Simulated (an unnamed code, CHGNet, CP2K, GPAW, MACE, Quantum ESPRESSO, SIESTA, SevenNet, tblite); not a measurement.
# Running BPO4 (I-4) (96 atoms) with GPAW

Aim: run BPO4 (I-4) (96 atoms) in GPAW and see how near its forces come to a plane-wave reference.

Method: the method is named at each step, in GPAW 26.7.0.

The database entry behind the starting cell is an old determination (1934), so it need not match the best structure at ambient conditions.

**1. Set-up**

The cell holds 96 atoms: 16 B, 16 P and 64 O. Its edges and angles: a = 8.664 Å, b = 8.664 Å, c = 13.280 Å, α = 90.0°, β = 90.0°, γ = 90.0°. It derives from BPO4 (I-4), repeated 2×2×2. BPO4, space group I-4, structure from the Crystallography Open Database, 2 x 2 x 2 conventional cells; every coordinate displaced by a Gaussian of 0.01 Å. Then every atom was moved at random, 0.02 Å r.m.s. a Cartesian component.

The yardstick, on the same geometry:

| Item | Value |
| --- | --- |
| method | Kohn-Sham DFT, PBE, SSSP efficiency 1.3.0 pseudopotentials, plane waves (Quantum ESPRESSO 7.5); sssp-pbe-1.3.0-efficiency, cutoffs 60/480 Ry, Γ point |
| r.m.s. force component | 1.295 eV/Å |
| longest force | 7.436 eV/Å |
| pressure | 9.621 GPa |
| gap (highest filled to lowest empty level) | 7.168 eV |
| time | 2 min on 4 MPI ranks of Arm Neoverse V2, shared host |
| CPU time | 8 min |

**2. PBE, LCAO dzp, h 0.18 Å**

Method: Kohn-Sham DFT, PBE, PAW, atomic orbitals (dzp).

File run.py:

```python
import numpy as np
from ase.io import read
from gpaw import GPAW, FermiDirac
from ase.parallel import parprint as print

atoms = read("structure.xyz")
atoms.calc = GPAW(
    mode="lcao",
    basis="dzp",
    h=0.18,
    xc="PBE",
    kpts={"size": (1, 1, 1), "gamma": True},
    occupations=FermiDirac(0.05),
    maxiter=200,
    symmetry={"point_group": False},
    txt="gpaw.txt",
)
energy = atoms.get_potential_energy(force_consistent=True)
forces = atoms.get_forces()
print(f"energy {energy:.6f} eV")
print("forces (eV/A)")
for i, (a, f) in enumerate(zip(atoms, forces)):
    print(f"{i:4d} {a.symbol:2s} {f[0]:10.5f} {f[1]:10.5f} {f[2]:10.5f}")
print(f"Fermi level {atoms.calc.get_fermi_level():.4f} eV")
for k in range(len(atoms.calc.get_ibz_k_points())):
    for s in range(atoms.calc.get_number_of_spins()):
        e = atoms.calc.get_eigenvalues(kpt=k, spin=s)
        n = np.searchsorted(e, atoms.calc.get_fermi_level())
        print(f"k {k} spin {s} levels about the Fermi level:", np.round(e[max(n - 6, 0):n], 4).tolist(), "|", np.round(e[n:n + 6], 4).tolist())
```

File structure.xyz:

```xyz
96
Lattice="8.66400 0.00000 0.00000 0.00000 8.66400 0.00000 0.00000 0.00000 13.28000" Properties=species:S:1:pos:R:3 pbc="T T T"
B 0.01923 2.16141 1.67262
B 2.16635 8.63012 4.94547
P 8.65291 0.00182 13.25902
P 2.20854 2.15985 3.34696
O 0.55311 1.09860 0.86214
O 3.72708 3.22145 0.88073
O 1.10076 3.72283 5.74320
O 3.23973 0.58855 5.81930
O 2.79648 3.26217 4.19688
O 1.58439 1.00156 4.15983
O 3.30211 1.58413 2.48774
O 1.04462 2.81597 2.40434
B 0.00295 2.12840 8.28353
B 2.17657 0.01265 11.60194
P 8.65603 8.65326 6.63163
P 2.21201 2.20040 9.94752
O 0.57720 1.10509 7.46509
O 3.71088 3.18073 7.52724
O 1.13031 3.75541 12.37019
O 3.20837 0.62147 12.42649
O 2.80142 3.31103 10.77353
O 1.55337 1.03829 10.81696
O 3.31511 1.57052 9.11340
O 0.99731 2.74822 9.08259
B 8.65664 6.48717 1.68364
B 2.18619 4.32368 4.98093
P 8.64078 4.34846 13.27296
P 2.16834 6.49670 3.30486
O 0.57390 5.44220 0.85975
O 3.74909 7.56220 0.83186
O 1.08681 8.08689 5.81385
O 3.18125 4.93034 5.73683
O 2.76130 7.66946 4.19728
O 1.59452 5.41422 4.20617
O 3.29397 5.94203 2.48017
O 1.02339 7.11973 2.45189
B 0.00477 6.51619 8.29469
B 2.18610 4.36518 11.63076
P 0.00858 4.32845 6.63827
P 2.15205 6.47565 9.94778
O 0.60865 5.47218 7.49430
O 3.73141 7.55717 7.52259
O 1.08941 8.07935 12.40432
O 3.21764 4.91058 12.37908
O 2.76884 7.60491 10.83914
O 1.52980 5.34370 10.83143
O 3.28470 5.86778 9.12150
O 1.03448 7.09486 9.10742
B 4.34950 2.17657 1.67036
B 6.47911 8.66010 4.98279
P 4.34863 8.65490 13.27137
P 6.45988 2.19208 3.36210
O 4.94342 1.09478 0.88604
O 8.06731 3.23618 0.89401
O 5.45312 3.73210 5.78012
O 7.54790 0.61142 5.76644
[... 36 atom lines left out ...]
O 7.07771 7.64815 10.85042
O 5.87281 5.40270 10.84192
O 7.64962 5.89282 9.10317
O 5.36007 7.11505 9.08193
```

Run with:

```
$ OMP_NUM_THREADS=1 mpirun -np 2 gpaw python run.py > output.txt
```

Log:

```text
energy -677.362570 eV
forces (eV/A)
   0 B    -0.82908    0.22525   -0.26795
   1 B    -1.12277    1.43728    2.14295
   2 P    -1.62132   -0.52936    0.57564
   3 P    -3.70366    0.19956   -1.90878
   4 O     1.83770    1.07510    0.46524
   5 O    -0.72534   -0.30012   -0.03816
   6 O     1.10175   -1.01205   -0.39029
   7 O    -5.76859    3.09302   -3.97207
   8 O     1.22923    1.47420    0.76207
   9 O    -1.28386    0.88290   -0.25547
  10 O     1.11603   -1.80046   -0.90228
  11 O     2.53530   -0.01978    2.43804
  12 B     0.10706    0.56003    0.01677
  13 B    -0.32241   -0.00018    0.26234
  14 P    -1.97615    1.26873    0.07693
  15 P    -3.45467   -1.54770   -0.14688
  16 O     1.67421    1.19902    0.91359
  17 O    -0.83968    1.96776   -1.81131
  18 O    -1.18513   -1.37126    1.62280
  19 O     0.06266    0.77612    0.02409
  20 O     1.23341    1.36627    0.76394
  21 O    -0.24798    1.03211   -0.89180
  22 O     0.07897   -1.90736   -0.09610
  23 O     2.35237    0.92626    1.43785
[...]
88 O     0.41940   -0.23995   -0.45295
  89 O    -2.13054   -0.99626    0.82969
  90 O     0.69897   -1.72695   -0.37807
  91 O    -1.68815    2.01834   -0.91113
  92 O     2.11260   -2.51837   -2.30403
  93 O    -0.60550    0.11227   -0.48422
  94 O    -0.17447   -1.04667    0.30130
  95 O     1.59990    0.71055    1.31052
Fermi level 4.7737 eV
k 0 spin 0 levels about the Fermi level: [2.0792, 2.1013, 2.1354, 2.1492, 2.1921, 2.2526] | [9.7651, 10.3888, 10.4758, 10.5428, 10.5612, 10.6207]
```

gpaw.txt:

```text
Input parameters:
  mode=LCAO(),
  basis={'default': 'dzp'},
  h=0.18,
  kpts=MonkhorstPack(size=(1, 1, 1), gamma=True),
  maxiter=200,
  occupations=Occupations(name='fermi-dirac', width=0.05, fixmagmom=False),
  symmetry=Symmetry(point_group=False),
  xc=XC(name='PBE')
Unit cell  # Å
| periodic |        x |        y |         z |   lengths |    angles |
|----------|----------|----------|-----------|-----------|-----------|
|      yes | 8.664000 | 0.000000 |  0.000000 |  8.664000 | 90.000000 |
|      yes | 0.000000 | 8.664000 |  0.000000 |  8.664000 | 90.000000 |
|      yes | 0.000000 | 0.000000 | 13.280000 | 13.280000 | 90.000000 |
Number of symmetries: 1
Symmetry operations  # r_c * U_cc + t_c -> r_c
|   | kind |            matrix            |
|---|------|------------------------------|
| 0 |  E   |  1, 0, 0,  0, 1, 0,  0, 0, 1 |
BZ-sampling:
  Number of BZ points: 1
  Number of IBZ points: 1
  Monkhorst-Pack size: [1, 1, 1]
  Monkhorst-Pack shift: [0, 0, 0]
[... lines left out ...]
        l=1, rc=5.3906 Bohr: 2p-sz confined orbital
        l=0, rc=2.2969 Bohr: 2s-dz split-valence wave
        l=1, rc=2.8906 Bohr: 2p-dz split-valence wave
        l=2, rc=5.3906 Bohr: d-type Gaussian polarization
      Number of RI-basis functions 0
Reference energy: -290172.998888  # eV
eigensolver:
density mixing:
  MSR1-Mixer
occupation numbers:
  Fermi-Dirac:
    width: 0.0500  # eV
FastPoissonSolver using
    Stencil: 6*3+1=19 point O(h^6) finite-difference Laplacian
xc functional:
  name: PBE with 2 nearest neighbor stencil
interpolation: tri-quintic # 5. degree polynomial
convergence criteria:
- Maximum [total energy] change in last 3 cyles: 0.0005 eV / valence electron
- Maximum integral of absolute [dens]ity change: 0.0001 electrons / valence electron
- Maximum integral of absolute [eigenst]ate change: 4e-08 eV^2 / valence electron
maximum number of iterations: 200
SCF iterations
|iter     |      energy | eigst |  dens |
|---------|-------------|-------|-------|
|iter:   1| -725.787130 |      c|       |
|iter:   2| -713.702092 |      c| -0.85 |
|iter:   3| -676.667926 |      c| -0.90 |
|iter:   4| -677.178766 |      c| -1.56 |
|iter:   5| -677.366124 |      c| -1.87 |
|iter:   6| -677.363112c|      c| -2.95 |
|iter:   7| -677.362593c|      c| -3.38 |
|iter:   8| -677.362571c|      c| -3.91 |
|iter:   9| -677.362570c|      c| -4.44c|
Converged in 9 steps
Energy contributions relative to reference atoms: (reference = -290172.998888)
Energy contributions:
  Kinetic:         786.899810
  Coulomb:        -660.043023
  Zero:             10.357674
  External:          0.000000
  Xc:             -814.577030
  Entropy:          -0.000000
  Spinorbit:         0.000000
  ----------------------------
  Free energy:    -677.362570
  Extrapolated:   -677.362570
dipole moment: (18.765933, 27.613157, 69.700884)  # |e|*Ang
Fermi level: 4.774
Eigenvalues  # (at kpt = [0.000, 0.000, 0.000])
| band index |      eig [eV] | occ [0-2] |
|------------|---------------|-----------|
|          0 |       -19.681 |     2.000 |
|        ... |               |           |
|        248 |         2.014 |     2.000 |
|        249 |         2.026 |     2.000 |
[...]
|        263 |        10.756 |     0.000 |
|        ... |               |           |
|        311 |        12.856 |     0.000 |
Gap: 7.513 eV
Transition (v -> c):
  (s=0, k=0, n=255, [0.00, 0.00, 0.00]) -> (s=0, k=0, n=256, [0.00, 0.00, 0.00])
No difference between direct/indirect transitions
```

Banners, paths, timers and routine set-up lines are dropped from the logs unmarked, and long logs keep their key lines alone; longer cuts are marked.

Numbers from this run, and their distance from the reference:

```yaml
r_m_s_force_component: 1.417 eV/Å
r_m_s_difference_of_force_components: 465.7 meV/Å
longest_difference_of_force_vectors: 1424 meV/Å
force_difference_over_r_m_s_force: 35.96 %
slope_of_forces_against_the_reference_s: 1.034
correlation_of_force_components: 0.9449
spacing_of_highest_filled_and_lowest_empty_level: 7.513 eV
gap_difference: 0.3443 eV
```

This run lies far from the reference in forces at the same functional.

Length of the force difference by element (eV/Å):

| element | atoms | mean | most |
| --- | --- | --- | --- |
| B | 16 | 0.11 | 0.26 |
| O | 64 | 0.97 | 1.4 |
| P | 16 | 0.18 | 0.39 |

Levels nearest the highest filled one (eV from it): -0.17, -0.15, -0.12, -0.10, -0.06, 0.00, 7.51, 8.14, 8.22, 8.29, 8.31, 8.37.

The surroundings of P63, which bears the longest force, nearest first, numbered as they follow in the input and with coordinates relative to it.

| atom | x | y | z | distance (Å) | bonds | Fx | Fy | Fz (eV/Å) |
| --- | --- | --- | --- | --- | --- | --- | --- | --- |
| P63 | 0.00 | 0.00 | 0.00 | 0.00 | 4 | 5.97 | -2.47 | 4.41 |
| O8 | -1.05 | 0.56 | -0.79 | 1.43 | 2 | -5.77 | 3.09 | -3.97 |
| O42 | -0.56 | -1.13 | 0.91 | 1.56 | 2 | -1.39 | 0.12 | -0.69 |
| O65 | 0.66 | 1.08 | 0.93 | 1.57 | 2 | 0.70 | -0.74 | -1.16 |
| O79 | 1.16 | -0.61 | -0.86 | 1.57 | 2 | -1.13 | -1.48 | 1.27 |
| B2 | -2.12 | -0.06 | -1.66 | 2.70 | 4 | -1.12 | 1.44 | 2.14 |
| B61 | 0.05 | 2.12 | 1.70 | 2.72 | 4 | -0.23 | -0.22 | -0.92 |
| B50 | 2.19 | -0.03 | -1.63 | 2.73 | 4 | 1.08 | 0.24 | 0.73 |
| B85 | 0.03 | -2.17 | 1.70 | 2.76 | 4 | -0.19 | -0.43 | -0.09 |

Atoms are counted from 1 here, from 0 in the log.

Forces lie 36 % from the reference's.

The difference per atom is largest on O (0.97 eV/Å on average, against 0.18 on P).

**3. PBE, LCAO sz(dzp), h 0.18 Å**

Method: Kohn-Sham DFT, PBE, PAW, atomic orbitals (sz(dzp)).

Changes to run.py since step 2:

```diff
@@ -3,3 +3,2 @@
 from gpaw import GPAW, FermiDirac
-from ase.parallel import parprint as print
 
@@ -8,3 +7,3 @@
     mode="lcao",
-    basis="dzp",
+    basis="sz(dzp)",
     h=0.18,
```

structure.xyz is that of step 2.

Run with:

```
$ OMP_NUM_THREADS=1 python run.py > output.txt
```

Log:

```text
energy -442.878217 eV
forces (eV/A)
   0 B    -0.96221    0.00142   -0.57419
   1 B    -1.39357    1.96141    3.38028
   2 P    -2.06982   -0.94176    0.76047
   3 P    -4.97022    0.33925   -2.09180
   4 O     3.81375    3.67420    2.63471
   5 O    -3.20797   -2.81606    1.95545
[...]
93 O    -3.06505   -2.09848    1.49344
  94 O     2.53848   -3.39233   -1.76363
  95 O    -0.43908    2.96576   -0.20467
Fermi level 5.3727 eV
k 0 spin 0 levels about the Fermi level: [3.1209, 3.1573, 3.1745, 3.1964, 3.2683, 3.3081] | [9.6391, 10.2379, 10.262, 10.3643, 10.3993, 10.498]
```

gpaw.txt:

```text
Input parameters:
  mode=LCAO(),
  basis={'default': 'sz(dzp)'},
  h=0.18,
  kpts=MonkhorstPack(size=(1, 1, 1), gamma=True),
  maxiter=200,
  occupations=Occupations(name='fermi-dirac', width=0.05, fixmagmom=False),
[... lines left out ...]
  Fermi-Dirac:
[... lines left out ...]
convergence criteria:
- Maximum [total energy] change in last 3 cyles: 0.0005 eV / valence electron
[... lines left out ...]
Converged in 9 steps
[... lines left out ...]
  Free energy:    -442.878217
[... lines left out ...]
Fermi level: 5.373
[... lines left out ...]
|        ... |               |           |
|        311 |        14.031 |     0.000 |
Gap: 6.331 eV
Transition (v -> c):
  (s=0, k=0, n=255, [0.00, 0.00, 0.00]) -> (s=0, k=0, n=256, [0.00, 0.00, 0.00])
No difference between direct/indirect transitions
```

Numbers from this run, and their distance from the reference:

```yaml
r_m_s_force_component: 2.652 eV/Å
r_m_s_difference_of_force_components: 2282 meV/Å
longest_difference_of_force_vectors: 6893 meV/Å
force_difference_over_r_m_s_force: 176.2 %
slope_of_forces_against_the_reference_s: 1.046
correlation_of_force_components: 0.5105
spacing_of_highest_filled_and_lowest_empty_level: 6.331 eV
gap_difference: -0.8372 eV
```

This is a coarse setting, run to see what it loses.

Against the first run (36 %), the force difference from the reference is 176 %, with 384 basis functions against 1248: the smaller basis costs accuracy.

The difference per atom is largest on O (4.8 eV/Å on average, against 0.78 on P).

**4. Side by side**

Differences are against the plane-wave reference, forces as r.m.s. over components; share is that over the reference's r.m.s. force, slope the least-squares factor from reference forces to these. Total energies of different programs have different zeros and aren't compared.

| run | Δ force, r.m.s. (meV/Å) | share (%) | slope | Δ gap (eV) | cores | CPU time | memory (GiB) |
| --- | --- | --- | --- | --- | --- | --- | --- |
| reference | - | - | - | - | 4 | 8 min | 3.1 |
| GPAW PBE, LCAO dzp, h 0.18 Å | 466 | 36.0 | 1.034 | 0.344 | 2 | - | - |
| GPAW PBE, LCAO sz(dzp), h 0.18 Å (coarse) | 2282 | 176 | 1.046 | -0.837 | 1 | - | - |

Rows marked coarse were listed beforehand as settings not expected to be converged; some can still land near the reference.

CPU time is summed over cores on a shared host, where runs went side by side, so it is rough. Memory under MPI is the largest rank's times the ranks.

A second geometry, displaced anew (every atom was moved at random, 0.08 Å r.m.s. a Cartesian component), gives an energy difference that all programs can be tested on. The reference puts it at 376.9 meV/atom.

| run | energy less the first geometry's (meV/atom) | error (meV/atom) | force share at the second geometry (%) |
| --- | --- | --- | --- |
| GPAW PBE, LCAO dzp, h 0.18 Å | 394.6 | 17.7 | 10.7 |
| GPAW PBE, LCAO sz(dzp), h 0.18 Å | 453.2 | 76.4 | 48.0 |

**5. Summary of results**

| Item | Value |
| --- | --- |
| nearest in forces | GPAW PBE, LCAO dzp, h 0.18 Å, 36 % |

What this shows: The PBE run in local orbitals, coarse settings apart, differs by 36 % (GPAW PBE, LCAO dzp, h 0.18 Å); basis, grid and potentials can all enter. Runs with settings chosen to be coarse differ by 176 % (GPAW PBE, LCAO sz(dzp), h 0.18 Å), their programs' other errors included. At the same functional, gaps differ from the reference's 7.17 eV by between -0.84 and +0.34 eV. These are spacings on the run's k-points, which needn't hold the band edges. The energy difference between the two geometries, 377 meV/atom in the reference, is met best by GPAW PBE, LCAO dzp, h 0.18 Å (+17.7) and worst by GPAW PBE, LCAO sz(dzp), h 0.18 Å (coarse) (+76.4). In our tests on small cells the SSSP efficiency potentials stood apart from two norm-conserving sets, for C–F bonds most and for P–O bonds less, so differences between them and other runs here needn't be the other run's error. The published positions, changed by the recipe (random displacements or longer bonds to H), lie far from the minimum at this level of theory. The reference's pressure of 9.6 GPa belongs to a cell and atoms that aren't relaxed at this level. The electronic-structure runs sample only Γ, in a cell whose shortest periodic width is 9 Å.

[Also dropped from logs without a mark: logging warnings of Python, and SIESTA's first energy breakdown and zero terms.]

[Logs are printed without paths, hosts, clocks, repeated set-up lines and the standing remarks that a program may print on its own settings, such as how far it seeks lower states.]

[Hosts, paths, dates, database ids (printed as entryN), source tags and the programs' standing remarks are cut or masked in the printed files.]
